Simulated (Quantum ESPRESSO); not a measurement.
Consider TiCl3 (P-31m).

```
Ti Cl
1.0
     6.13848    0.00000    0.00000
    -3.06924    5.31608    0.00000
     0.00000    0.00000    6.35004
Ti Cl
2 6
Cartesian
  0.0000 3.5441 0.0000
  3.0692 1.7720 0.0000
  -1.9736 3.4185 1.4093
  3.9473 0.0000 1.4093
  2.1912 0.0000 4.9408
  -1.0956 1.8976 4.9408
  1.0956 1.8976 1.4093
  1.9736 3.4185 4.9408
```

Absorber: atom 1, with 6 Cl at 2.43 Å (octahedral, site symmetry 32). Method: Quantum ESPRESSO XSpectra, PBEsol, excited-electron core hole (neutral cell), 8-atom cell with 6.1 Å between holes, 5×5×4 k points, dipole transitions, Lorentzian half width 0.47 eV up to 4 eV, rising linearly to 4 eV at 25 eV.

Q: Where do the maxima of the Ti K edge fall?

Main maxima up to 30 eV above the zero (height): 9.4 eV (1.81), 20.3 eV (1.36) and 28.3 eV (1.35). A K edge sees empty p states. The first eV above the zero hold little dipole weight, as the lowest empty bands are of d character; the main edge, of 4p character, rises through 0.6 near 6 eV above the zero. The total-energy difference is 4979.36 eV. One term is added: -22.82 eV, since the hole is spin-paired here and a spin-polarised one costs that much less in the free atom (computed apart). The photon energy is then 4956.54 eV. The tabulated edge of the element is 4966 eV. The functional leaves an error in such absolute values: in the free atom PBEsol prices this hole 6.2 eV below PBE (computed apart), and PBE is itself good to a few eV.

The Ti K spectrum (energy from the energy zero of the input (xe0, at the border of filled and empty states); intensity scaled to a mean of 1 over the first 20 eV; the points at xe0, where the cut of filled states can leave a spike, are interpolated; polarised curves are means over the symmetry-equivalent atoms):

```
E (eV)  isotropic  ε ⊥ c  ε ∥ c
  -2.0       0.03   0.03   0.03
  -1.5       0.03   0.03   0.03
  -1.0       0.03   0.04   0.03
  -0.5       0.04   0.05   0.03
   0.0       0.06   0.07   0.04
   0.5       0.07   0.08   0.04
   1.0       0.06   0.07   0.05
   1.5       0.07   0.07   0.06
   2.0       0.07   0.07   0.07
   2.5       0.07   0.08   0.07
   3.0       0.08   0.09   0.08
   3.5       0.10   0.10   0.10
   4.0       0.13   0.13   0.12
   4.5       0.20   0.21   0.19
   5.0       0.33   0.34   0.31
   5.5       0.56   0.59   0.51
   6.0       0.85   0.88   0.80
   6.5       1.08   1.09   1.06
   7.0       1.25   1.23   1.28
   7.5       1.40   1.37   1.47
   8.0       1.56   1.54   1.58
   8.5       1.69   1.71   1.65
   9.0       1.78   1.83   1.70
   9.5       1.80   1.86   1.68
  10.0       1.73   1.80   1.59
  10.5       1.61   1.67   1.50
  11.0       1.48   1.50   1.44
  11.5       1.39   1.37   1.43
  12.0       1.33   1.28   1.42
  12.5       1.29   1.23   1.41
  13.0       1.26   1.20   1.38
  13.5       1.24   1.18   1.35
  14.0       1.21   1.17   1.30
  14.5       1.19   1.16   1.25
  15.0       1.18   1.16   1.22
  15.5       1.18   1.17   1.20
  16.0       1.19   1.19   1.19
  16.5       1.21   1.21   1.20
  17.0       1.23   1.24   1.21
  17.5       1.26   1.27   1.24
  18.0       1.29   1.30   1.27
  18.5       1.31   1.32   1.29
  19.0       1.33   1.34   1.31
  19.5       1.35   1.36   1.33
  20.0       1.36   1.37   1.33
  20.5       1.36   1.37   1.34
  21.0       1.35   1.36   1.33
  21.5       1.35   1.36   1.32
  22.0       1.34   1.35   1.32
  22.5       1.33   1.34   1.31
  23.0       1.32   1.33   1.30
  23.5       1.32   1.33   1.30
  24.0       1.32   1.32   1.30
  24.5       1.32   1.32   1.31
  25.0       1.32   1.32   1.32
  25.5       1.32   1.32   1.33
  26.0       1.33   1.32   1.34
  26.5       1.34   1.33   1.36
  27.0       1.34   1.33   1.36
  27.5       1.35   1.34   1.37
  28.0       1.35   1.34   1.37
  28.5       1.35   1.35   1.36
  29.0       1.35   1.35   1.35
  29.5       1.34   1.35   1.34
  30.0       1.34   1.34   1.33
  30.5       1.33   1.33   1.31
  31.0       1.32   1.32   1.30
  31.5       1.30   1.31   1.30
  32.0       1.29   1.29   1.29
```

The unit cell's mesh shows no gap over 0.35 eV. That is right for a metallic compound; for a small-gap or correlated insulator it would be the fault of the functional or of the assumed magnetic order, and the hole would be screened too well. Quadrupole 1s→3d transitions, which feed the pre-edge, are not in the dipole spectrum. The holes are only 6.1 Å apart, so the shape is probably not converged with cell size; no larger cell was run here. Lifetime broadening is put in by hand, and intensities beyond about 20 eV depend on it and on the partial waves. The structure is a computed Materials Project entry and may be a hypothetical form.

Wall times of the underlying runs (PBEsol, TiCl3, 8 atoms, k-mesh 5×5×4, cutoff 45 Ry), on shared hosts:

| program | run | core hole | hardware | wall time |
| --- | --- | --- | --- | --- |
| Quantum ESPRESSO's pw.x | SCF | – | 4 MPI ranks of Intel Xeon at 2.60GHz (Ice Lake) | 36 s |
| Quantum ESPRESSO's pw.x | SCF | XCH | 4 MPI ranks of Intel Xeon at 2.60GHz (Ice Lake) | 39 s |
| Quantum ESPRESSO's xspectra.x | a stored spectrum broadened anew | XCH | 1 thread of Intel Xeon at 2.60GHz (Ice Lake) | 3.8 s |

Each time is that of one step. Some steps read the files of earlier runs, which need not all be listed here.

[Banner, clock and machine lines of the logs are left out without a mark of their own.]

[Logs are printed without paths, hosts, clocks, repeated set-up lines and the standing remarks that a program may print on its own settings, such as how far it seeks lower states.]

[Hosts, paths, dates, database ids (printed as entryN), source tags and the programs' standing remarks are cut or masked in the printed files.]

[Lists of maxima count a maximum above −3 eV only where it reaches 4 % of the highest in the window and stands out from its surroundings by 2 % of it (1.5 % where it reaches 55 %); shoulders and weaker maxima are passed over, and of the rest the first, up to two pre-edge ones and the few strongest are named.]

[This study's Quantum ESPRESSO runs used version 7.5.]
